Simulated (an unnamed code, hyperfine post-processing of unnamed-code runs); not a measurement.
# Fermi-contact shifts in Na2CuH4C4O10 (Wheatleyite)

How far does Cu shift the 23Na, 1H and 13C resonances of Na2CuH4C4O10 (Wheatleyite) at 340 K?

Program: the unnamed code. Level of theory: DFT, PBEsol+U, plane-wave PAW, default files (PAW set soft_2), collinear spin, scalar-relativistic. Results are calculated unless marked as measured.

## Step 1: The structure

The cell holds 21 atoms: 1 Cu, 2 Na, 10 O, 4 C and 4 H. Its edges and angles: a = 3.576 Å, b = 7.533 Å, c = 9.473 Å, α = 104.1°, β = 98.1°, γ = 103.7°.

The cell is an entry of the Crystallography Open Database; it need not be the form that is stable at ambient conditions. The atoms were relaxed beforehand at this level of theory at fixed cell, with all moments parallel.

## Step 2: Saturated spin state

With all Cu moments parallel, the spin density at each nucleus is that of the fully magnetised paramagnet. A Hubbard U holds the open shell closer to the ion than the plain functional does, which changes how much spin reaches the ligands.

Input file input.yaml:

```yaml
crystal:
  lattice:
    - [3.576, 0.0, 0.0]
    - [-1.7822440508, 7.3194081451, 0.0]
    - [-1.3347573701, -2.7014015615, 8.9810122685]
  atoms:
    - { symbol: Cu, position: [0.0, 0.0, 0.0], spin: 1.0 }
    - { symbol: Na, position: [0.7028687179, 0.299691357, 0.5748320338] }
    - { symbol: Na, position: [0.2971312821, 0.700308643, 0.4251679662] }
    - { symbol: O, position: [0.3080177869, 0.3940307393, 0.7514212736] }
    - { symbol: O, position: [0.6919822131, 0.6059692607, 0.2485787264] }
    - { symbol: O, position: [0.5703826947, 0.0049698015, 0.3579012989] }
    - { symbol: O, position: [0.4296173053, 0.9950301985, 0.6420987011] }
    - { symbol: O, position: [0.1224289326, 0.3472067209, 0.3960910069] }
    - { symbol: O, position: [0.8775710674, 0.6527932791, 0.6039089931] }
    - { symbol: O, position: [0.6739630847, 0.9049030364, 0.1276083107] }
    - { symbol: O, position: [0.3260369153, 0.0950969636, 0.8723916893] }
    - { symbol: O, position: [0.1914916067, 0.2359613804, 0.1622209655] }
    - { symbol: O, position: [0.8085083933, 0.7640386196, 0.8377790345] }
    - { symbol: C, position: [0.7355911077, 0.0293044904, 0.255685778] }
    - { symbol: C, position: [0.2644088923, 0.9706955096, 0.744314222] }
    - { symbol: C, position: [0.0400008422, 0.2217194781, 0.2759702616] }
    - { symbol: C, position: [0.9599991578, 0.7782805219, 0.7240297384] }
    - { symbol: H, position: [0.35234653, 0.3196485695, 0.8211882887] }
    - { symbol: H, position: [0.64765347, 0.6803514305, 0.1788117113] }
    - { symbol: H, position: [0.4773302417, 0.526150724, 0.7979291853] }
    - { symbol: H, position: [0.5226697583, 0.473849276, 0.2020708147] }
magnetization:
  spin_polarized: true
kpoints:
  mp_grid: { grid: [7, 4, 3] }
scf:
  lower_state_search: "off"
  occupations: { method: fermi_dirac, width: 0.02 }
hamiltonian:
  xc: pbesol
  hubbard: [{ species: Cu, l: d, u_eff: 6 }]
output:
  efg:
    contact_densities: true
    quadrupole_moments_barn: { Cu: -0.22, Na: 0.104, O: -0.02558, H: 0.00285783 }
  forces: false
  write_density: true
  write_potential: true
  elf: true
  volumetric_format: npy
```

Command:

```sh
> dft run input.yaml --threads 4 --pin off --max-ram 16384MiB --backend cpu --events-out ev --progress --plain --runs-dir out
```

Numbers of over 12 decimals in the logs are rounded to 6 here.

Log:

```text
[a pick of lines, long numbers rounded; other set-up, energy and force rows are left out]
Functional definition: PBEsol
Crystal: 21 atoms, lattice volume = 235.071 Å³
Basis set: ecut = 420 eV, 4565 PW (Γ)
Symmetry: 2 space group operations
Magnetic group: BNS 2.4 (UNI 4), of the structure as read, at distance tolerance 6.2e-5 Å
k-points: 43 of 84
Functional: x = pbesol(κ = 0.804, μ = 0.123457), c = pbesol(β = 0.046)
SCF iter   1: F=—  HF=-16209.590169 eV  |F-HF|=—  |Δ(HF+E_count)|=         —  Δρ=9.06e-2 (↑4.90e-2 ↓9.06e-2)  dr2=3.65e1  dr2_m=2.06e0  M=0.535 μB ∫|m|=0.546 μB  β_m=0.30  ethr=3.10e-3  ⟨swp⟩=6.0  Hψ=27505  notcnv=0  defer=143
preconditioner: auto → Kerker (q_TF=auto, 2.429 Å⁻¹)  [metal: Δε(μ)=0.003 eV  Ē_g=17.208 eV  σ=0.020 eV  W_gap=0.04  n_scr=58 (ndim 8)  ℏωp=23.4 eV  f_vac=0.101  D(μ)=14.04/eV (n_scr^D=134)]
SCF iter   2: F=—  HF=-16202.575823 eV  |F-HF|=—  |Δ(HF+E_count)|=    7.01e0  Δρ=4.53e-2 (↑3.28e-2 ↓4.53e-2)  dr2=1.44e1  dr2_m=6.36e-1  M=0.992 μB ∫|m|=1.022 μB  β_m=0.30  ethr=3.10e-3  ⟨swp⟩=2.9  Hψ=14392  notcnv=0  defer=1215
preconditioner: auto → Resta (q_TF=auto, 2.429 Å⁻¹)  ε∞=3.0  [insulator: Δε(μ)=0.188 eV  Ē_g=16.706 eV  σ=0.020 eV  W_gap=0.98  n_scr=58 (ndim 8)  ℏωp=23.4 eV  f_vac=0.103  D(μ)=0.38/eV (n_scr^D=0)  ε∞_Penn≈3.0]
SCF iter   3: F=—  HF=-16198.684982 eV  |F-HF|=—  |Δ(HF+E_count)|=    3.89e0  Δρ=1.96e-2 (↑1.96e-2 ↓1.83e-2)  dr2=3.39e0  dr2_m=9.18e-2  M=1.000 μB ∫|m|=1.064 μB  β_m=0.30  ethr=3.10e-3  ⟨swp⟩=2.9  Hψ=13407  notcnv=0  defer=1176
SCF iter   4: F=—  HF=-16197.823654 eV  |F-HF|=—  |Δ(HF+E_count)|=   8.61e-1  Δρ=9.36e-3 (↑7.37e-3 ↓9.36e-3)  dr2=7.70e-1  dr2_m=4.23e-2  M=1.000 μB ∫|m|=1.074 μB  β_m=1.00  ethr=2.90e-3  ⟨swp⟩=2.1  Hψ=13627  notcnv=0  defer=1184
SCF iter   5: F=—  HF=-16197.833369 eV  |F-HF|=—  |Δ(HF+E_count)|=   9.72e-3  Δρ=1.38e-2 (↑5.15e-3 ↓1.38e-2)  dr2=5.46e-1  dr2_m=6.41e-2  M=1.000 μB ∫|m|=1.126 μB  β_m=1.00  ethr=6.58e-4  ⟨swp⟩=3.7  Hψ=10968  notcnv=0  defer=1185
SCF iter   6: F=—  HF=-16197.919292 eV  |F-HF|=—  |Δ(HF+E_count)|=   8.59e-2  Δρ=4.63e-3 (↑3.88e-3 ↓4.63e-3)  dr2=1.69e-1  dr2_m=5.53e-4  M=1.000 μB ∫|m|=1.119 μB  β_m=1.00  ethr=4.66e-4  ⟨swp⟩=2.1  Hψ=10062  notcnv=0  defer=1275
SCF iter   7: F=—  HF=-16197.945453 eV  |F-HF|=—  |Δ(HF+E_count)|=   2.62e-2  Δρ=1.29e-3 (↑1.29e-3 ↓1.24e-3)  dr2=1.67e-2  dr2_m=1.59e-5  M=1.000 μB ∫|m|=1.117 μB  β_m=0.30  ethr=1.45e-4  ⟨swp⟩=3.1  Hψ=10357  notcnv=0  defer=1284
SCF iter   8: F=—  HF=-16197.986945 eV  |F-HF|=—  |Δ(HF+E_count)|=   4.15e-2  Δρ=1.84e-3 (↑8.72e-4 ↓1.84e-3)  dr2=1.75e-2  dr2_m=1.32e-3  M=1.000 μB ∫|m|=1.118 μB  β_m=0.65  ethr=1.42e-5  ⟨swp⟩=2.0  Hψ=9999  notcnv=0  defer=1277
SCF iter   9: F=—  HF=-16198.051801 eV  |F-HF|=—  |Δ(HF+E_count)|=   6.49e-2  Δρ=1.77e-3 (↑1.77e-3 ↓9.39e-4)  dr2=7.00e-3  dr2_m=8.12e-4  M=1.000 μB ∫|m|=1.115 μB  β_m=0.69  ethr=1.42e-5  ⟨swp⟩=3.3  Hψ=13244  notcnv=0  defer=1277
SCF iter  10: F=—  HF=-16198.059522 eV  |F-HF|=—  |Δ(HF+E_count)|=   7.72e-3  Δρ=2.59e-3 (↑4.50e-4 ↓2.59e-3)  dr2=1.53e-2  dr2_m=2.77e-3  M=1.000 μB ∫|m|=1.113 μB  β_m=0.64  ethr=5.98e-6  ⟨swp⟩=2.3  Hψ=13547  notcnv=0  defer=1282
[...]
SCF iter  12: F=—  HF=-16198.056205 eV  |F-HF|=—  |Δ(HF+E_count)|=   5.83e-4  Δρ=2.22e-4 (↑9.36e-5 ↓2.22e-4)  dr2=1.33e-4  dr2_m=2.72e-5  M=1.000 μB ∫|m|=1.109 μB  β_m=0.64  ethr=2.57e-6  ⟨swp⟩=2.0  Hψ=7839  notcnv=0  defer=1282
SCF iter  13: F=—  HF=-16198.056191 eV  |F-HF|=—  |Δ(HF+E_count)|=   1.33e-5  Δρ=5.84e-5 (↑5.84e-5 ↓4.56e-5)  dr2=1.90e-5  dr2_m=5.95e-7  M=1.000 μB ∫|m|=1.108 μB  β_m=0.62  ethr=1.14e-7  ⟨swp⟩=2.0  Hψ=9044  notcnv=0  defer=1282
SCF iter  14: F=—  HF=-16198.056477 eV  |F-HF|=—  |Δ(HF+E_count)|=   2.85e-4  Δρ=2.30e-5 (↑1.19e-5 ↓2.30e-5)  dr2=2.27e-6  dr2_m=1.78e-7  M=1.000 μB ∫|m|=1.108 μB  β_m=0.81  ethr=1.63e-8  ⟨swp⟩=2.0  Hψ=8531  notcnv=0  defer=1282
[...]
atom  10  O  V_zz =    +8.769058   η = 0.7156   by run symmetry: allowed   C_q = -5.4239 MHz
            electrostatic potential = -615.839989 V   contact ρ = 2143.838110 e/Å³   contact ρ_s (e/Å³): all electrons +0.334591, valence +0.471813
  atom  11  O  V_zz =    +8.769058   η = 0.7156   by run symmetry: allowed   C_q = -5.4239 MHz
            electrostatic potential = -615.839989 V   contact ρ = 2143.838110 e/Å³   contact ρ_s (e/Å³): all electrons +0.334591, valence +0.471813
  atom  12  O  V_zz =    +8.707661   η = 0.5789   by run symmetry: allowed   C_q = -5.3859 MHz
            electrostatic potential = -615.829885 V   contact ρ = 2143.687133 e/Å³   contact ρ_s (e/Å³): all electrons +0.370555, valence +0.504997
  atom  13  O  V_zz =    +8.707661   η = 0.5789   by run symmetry: allowed   C_q = -5.3859 MHz
            electrostatic potential = -615.829885 V   contact ρ = 2143.687133 e/Å³   contact ρ_s (e/Å³): all electrons +0.370555, valence +0.504997
  atom  14  C  V_zz =    +3.312185   η = 0.5198   by run symmetry: allowed
            electrostatic potential = -406.602243 V   contact ρ = 860.743942 e/Å³   contact ρ_s (e/Å³): all electrons -0.027326, valence -0.029245
  atom  15  C  V_zz =    +3.312185   η = 0.5198   by run symmetry: allowed
            electrostatic potential = -406.602243 V   contact ρ = 860.743942 e/Å³   contact ρ_s (e/Å³): all electrons -0.027326, valence -0.029245
  atom  16  C  V_zz =    +3.358945   η = 0.4936   by run symmetry: allowed
            electrostatic potential = -406.568166 V   contact ρ = 860.743570 e/Å³   contact ρ_s (e/Å³): all electrons -0.027329, valence -0.029068
  atom  17  C  V_zz =    +3.358945   η = 0.4936   by run symmetry: allowed
            electrostatic potential = -406.568166 V   contact ρ = 860.743570 e/Å³   contact ρ_s (e/Å³): all electrons -0.027329, valence -0.029068
  atom  18  H  V_zz =    +3.600821   η = 0.1178   by run symmetry: allowed   C_q = +0.2488 MHz
            electrostatic potential = -35.040248 V   contact ρ = 2.841252 e/Å³   contact ρ_s (e/Å³): all electrons -0.000237, valence -0.000238
  atom  19  H  V_zz =    +3.600821   η = 0.1178   by run symmetry: allowed   C_q = +0.2488 MHz
            electrostatic potential = -35.040248 V   contact ρ = 2.841252 e/Å³   contact ρ_s (e/Å³): all electrons -0.000237, valence -0.000238
  atom  20  H  V_zz =    +3.406826   η = 0.1150   by run symmetry: allowed   C_q = +0.2354 MHz
            electrostatic potential = -35.043886 V   contact ρ = 2.798189 e/Å³   contact ρ_s (e/Å³): all electrons -0.000394, valence -0.000395
  atom  21  H  V_zz =    +3.406826   η = 0.1150   by run symmetry: allowed   C_q = +0.2354 MHz
            electrostatic potential = -35.043886 V   contact ρ = 2.798189 e/Å³   contact ρ_s (e/Å³): all electrons -0.000394, valence -0.000395
--- Band table (eV; the first three rows and the last of 86) ---
  k-point 0 ↑: bands = ["-109.8565", "-67.7537", "-67.7350", "-66.6175", "-46.5862", "-46.5858", "-20.0805", "-20.0020", "-19.1463", "-19.0621", "-18.7178", "-18.7035", "-18.6688", "-18.6652", "-18.6598", "-18.6456", "-17.6903", "-17.5538", "-17.0105", "-16.9675", "-16.8927", "-16.8765", "-8.5181", "-8.3164", "-6.2841", "-6.0181", "-5.7234", "-5.3150", "-5.1029", "-4.7687", "-4.6911", "-3.9873", "-3.8142", "-3.6885", [...]
  k-point 1 ↑: bands = ["-109.8565", "-67.7537", "-67.7350", "-66.6175", "-46.5862", "-46.5858", "-20.0750", "-20.0080", "-19.1359", "-19.0747", "-18.7164", "-18.7063", "-18.6692", "-18.6650", "-18.6603", "-18.6433", "-17.6672", "-17.5730", "-17.0002", "-16.9788", "-16.8892", "-16.8811", "-8.4811", "-8.3544", "-6.2335", "-6.0118", "-5.8120", "-5.3085", "-5.1074", "-4.9072", "-4.4131", "-4.0003", "-3.8403", "-3.7796", [...]
  k-point 2 ↑: bands = ["-109.8565", "-67.7537", "-67.7350", "-66.6175", "-46.5862", "-46.5859", "-20.0767", "-20.0025", "-19.1354", "-19.0743", "-18.7146", "-18.7054", "-18.6750", "-18.6653", "-18.6635", "-18.6504", "-17.6747", "-17.5492", "-17.0460", "-17.0156", "-16.8496", "-16.8400", "-8.5299", "-8.3628", "-6.2697", "-6.0313", "-5.6984", "-5.2168", "-5.1464", "-4.7903", "-4.5253", "-4.0816", "-3.7946", "-3.6260", [...]
  k-point 42 ↓: bands = ["-109.0257", "-66.7071", "-66.6932", "-66.2955", "-46.5848", "-46.5846", "-19.8303", "-19.7781", "-19.0759", "-19.0334", "-18.7264", "-18.7185", "-18.6786", "-18.6752", "-18.6656", "-18.6419", "-17.5804", "-17.5098", "-16.9491", "-16.9358", "-16.7974", "-16.7817", "-8.6404", "-8.4902", "-5.8600", "-5.6493", "-5.3966", "-5.2168", "-5.1429", "-4.8529", "-4.6388", "-4.5871", "-4.2640", "-3.8870" [...]
Occupation matrices written to <dir>
[key lines of the parts left out:]
SCF converged after 19 iterations
Magnetization: 1.0000 μB (59.0000 up, 58.0000 down)
Free energy (F): -16198.056480 eV
Fermi energy:    2.747420 eV
```

Run time: 16 s. Hardware: 4 threads of AMD EPYC 9R45, shared host; peak memory 1.8 GiB; 62 s of CPU time.

The cell holds 1.00 μB on 1 Cu, so S = 0.50. The contact field is B = (2μ₀/3) μB ρ_s, 7.769 T for 1 e/Å³, and A_iso = γB/(2πS) sums over all ions. The valence part leaves out the polarisation of the shells that the files keep in the core (H has none; for Li and Na most or all inner electrons count as valence):

```
site  atom  atoms in cell                           links to Cu  field (T)  valence part (T)  A_iso (MHz)
  Na     2              2  no Cu linked through a nearest anion    -0.0232           -0.0223       -0.522
H(1)    18              2  no Cu linked through a nearest anion   -0.00184          -0.00185       -0.157
H(2)    20              2  no Cu linked through a nearest anion   -0.00306          -0.00307       -0.260
C(1)    14              2        1 Cu through links of 112° (1)     -0.212            -0.227        -4.55
C(2)    16              2        1 Cu through links of 112° (1)     -0.212            -0.226        -4.55
O(1)     4              2                    no Cu within 3.2 Å     0.0212            0.0472       -0.245
O(2)     6              2                    no Cu within 3.2 Å     0.0763             0.292       -0.882
O(3)     8              2                    no Cu within 3.2 Å     0.0790             0.289       -0.913
O(4)    10              2              bonded to 1 Cu at 1.94 Å       2.60              3.67        -30.0
O(5)    12              2              bonded to 1 Cu at 1.95 Å       2.88              3.92        -33.2
```

Spin density in the bc plane at fractional x = 0.297, with atoms of Na and O and C and H within 0.2 Å of it.

Ten even steps from '0' (0.00 e/Å³) to '9' (0.18 e/Å³), each cell a mean:
```
000000000000000000000
023100000000000000000
298100000000000000000
123100000000000000000
001000000000000000000
000000000000000000000
000000000000000000000
000000000000000000000
000000000000000000000
000000000000000000000
000000000000000000000
000000000000000000000
000000000000000000000
000000000000000000000
000000000000000000000
000000000000000000000
000000000000000000000
000000000000000000000
000001210000000000000
000012210000000000000
000020000000000000000
000000000000000000000
000000000000000000000
000000000000000000000
```
Columns run along b (7.5 Å), rows up along c (9.5 Å). Atoms in or near the plane, at fractional coordinates: Na at (0.70, 0.43), O at (0.39, 0.75), O at (0.10, 0.87), C at (0.97, 0.74), H at (0.32, 0.82).

No flip was run. Θ = 0 is used.

## Step 3: Cost against result

Spin transfer to the ligands hangs on how far the functional delocalises the open shell, so other levels show how much the fields depend on it.

Contact fields (T) with all moments parallel; times on 4 threads of AMD EPYC 9R45, shared host. Each level takes the cutoff that its files ask for.

```
            level  moment (μB)  time       Na      H(1)      H(2)    C(1)    C(2)    O(1)
PBEsol +U Cu 6 eV         1.00  16 s  -0.0232  -0.00184  -0.00306  -0.212  -0.212  0.0212
PBEsol +U Cu 4 eV         1.00  16 s  -0.0245  -0.00194  -0.00319  -0.221  -0.221  0.0207
r2SCAN +U Cu 2 eV         1.00  26 s  -0.0208  -0.00219  -0.00433  -0.277  -0.276  0.0159
```

## Step 4: Shifts at temperature

The shift is δ = B · g μB (S + 1) / (3 k_B (T − Θ)) with g = 2; at 340 K and Θ = 0 K one tesla gives 1976 ppm. The anisotropy is a sum over point dipoles on the Cu ions, scaled alike; on atoms bound to Cu, spin in their own p shell adds an anisotropy that this leaves out.

```
site  nucleus  δ_iso (ppm)  reduced anisotropy (ppm)  asymmetry
  Na     23Na          -46                        47       0.37
H(1)       1H         -3.6                       105       0.38
H(2)       1H         -6.0                        93       0.25
C(1)      13C         -419                       157       0.95
C(2)      13C         -419                       181       0.40
O(1)      17O           42                        50       0.30
O(2)      17O          151                       101       0.51
O(3)      17O          156                        81       0.17
O(4)      17O         5140                       437       0.56
O(5)      17O         5690                       474       0.23
```

The reduced anisotropy is δ_zz − δ_iso, with zz the principal value farthest from δ_iso. The Weiss constant adds its own doubt: exchange couplings from semilocal functionals with a U can miss even their sign, and a Θ lower by 100 K would lower every shift by 23 %.

1H MAS at 9.4 T (400.2 MHz), 20 kHz, 340 K; contact and dipolar shift alone, no orbital or quadrupolar part; lines under 1.5 % of the strongest are left out. Lines of the NMR spectrum (strongest = 100):

```
position (ppm)        label  intensity
        -106.0      H(2) -2        3.0
        -103.6      H(1) -2        4.7
         -56.0      H(2) -1         35
         -53.6      H(1) -1         41
          -6.0  H(2) centre        100
          -3.6  H(1) centre         85
          43.9      H(2) +1         20
          46.3      H(1) +1         24
          93.9      H(2) +2        8.9
          96.3      H(1) +2         11
         146.3      H(1) +3        1.6
```

13C MAS at 9.4 T (100.7 MHz), 20 kHz, 340 K; contact and dipolar shift alone, no orbital or quadrupolar part; lines under 1.5 % of the strongest are left out. Lines of the NMR spectrum (strongest = 100):

```
position (ppm)        label  intensity
        -618.2      C(2) -1        6.7
        -618.1      C(1) -1        5.7
        -419.5  C(2) centre         99
        -419.4  C(1) centre        100
        -220.8      C(2) +1        5.4
        -220.8      C(1) +1        5.6
```

## Step 5: What came out

| Property | Result |
| --- | --- |
| spin of Cu | 0.50 |
| 23Na contact shift at 340 K, Θ = 0 K | -46 ppm |
| 1H contact shift at 340 K, Θ = 0 K | -3.6, -6.0 ppm |
| 13C contact shift at 340 K, Θ = 0 K | -419, -419 ppm |
| 17O contact shift at 340 K, Θ = 0 K | 42, 151, 156, 5140, 5690 ppm |

In words: At 340 K the Cu moments shift 23Na on Na by -46 ppm, 1H on H(1) by -3.6 ppm, 1H on H(2) by -6.0 ppm, 13C on C(1) by -419 ppm, 13C on C(2) by -419 ppm and 17O on O(1) by 42 ppm, scaled with a pure Curie law. No Weiss constant was computed, so the shifts are given for a pure Curie law; each 30 K of Θ would move them by about 9 %. Over the levels shown that keep the moment, the field at Na runs from -0.0245 T (PBEsol +U Cu 4 eV) to -0.0208 T (r2SCAN +U Cu 2 eV). 1 further run of this session (trial settings, or flips that did not finish) is not shown. The shift of Na, H(2), C(1) and C(2) is negative: the spin density at the nucleus is opposite to the Cu moments, the mark of spin polarisation outweighing delocalisation. All this holds only well above the ordering temperature and the strongest exchange, neither of which is computed. The orbital (chemical) shift and the pseudocontact shift from g anisotropy are not included. g = 2 is used; Cu²⁺ has g near 2.2, which would raise the shifts by about a tenth. For anions bound to the magnetic ion the point-dipole anisotropy lacks the spin in their own p orbitals, and their lines are broad and relax fast. On O(1), O(2), O(3), O(4) and O(5) total and valence fields differ by over a quarter of the total (by up to 2.8 times the total); that core part hangs on the functional and on the program's treatment of the cores, and where it exceeds the total neither size nor sign of the shift is settled. The dipole sum is for a spherical crystallite; bulk susceptibility, which broadens real lines, and quadrupolar couplings are left out.

[Logs are printed without paths, hosts, clocks, repeated set-up lines and the standing remarks that a program may print on its own settings, such as how far it seeks lower states.]

[Hosts, paths, dates, database ids (printed as entryN), source tags and the programs' standing remarks are cut or masked in the printed files.]
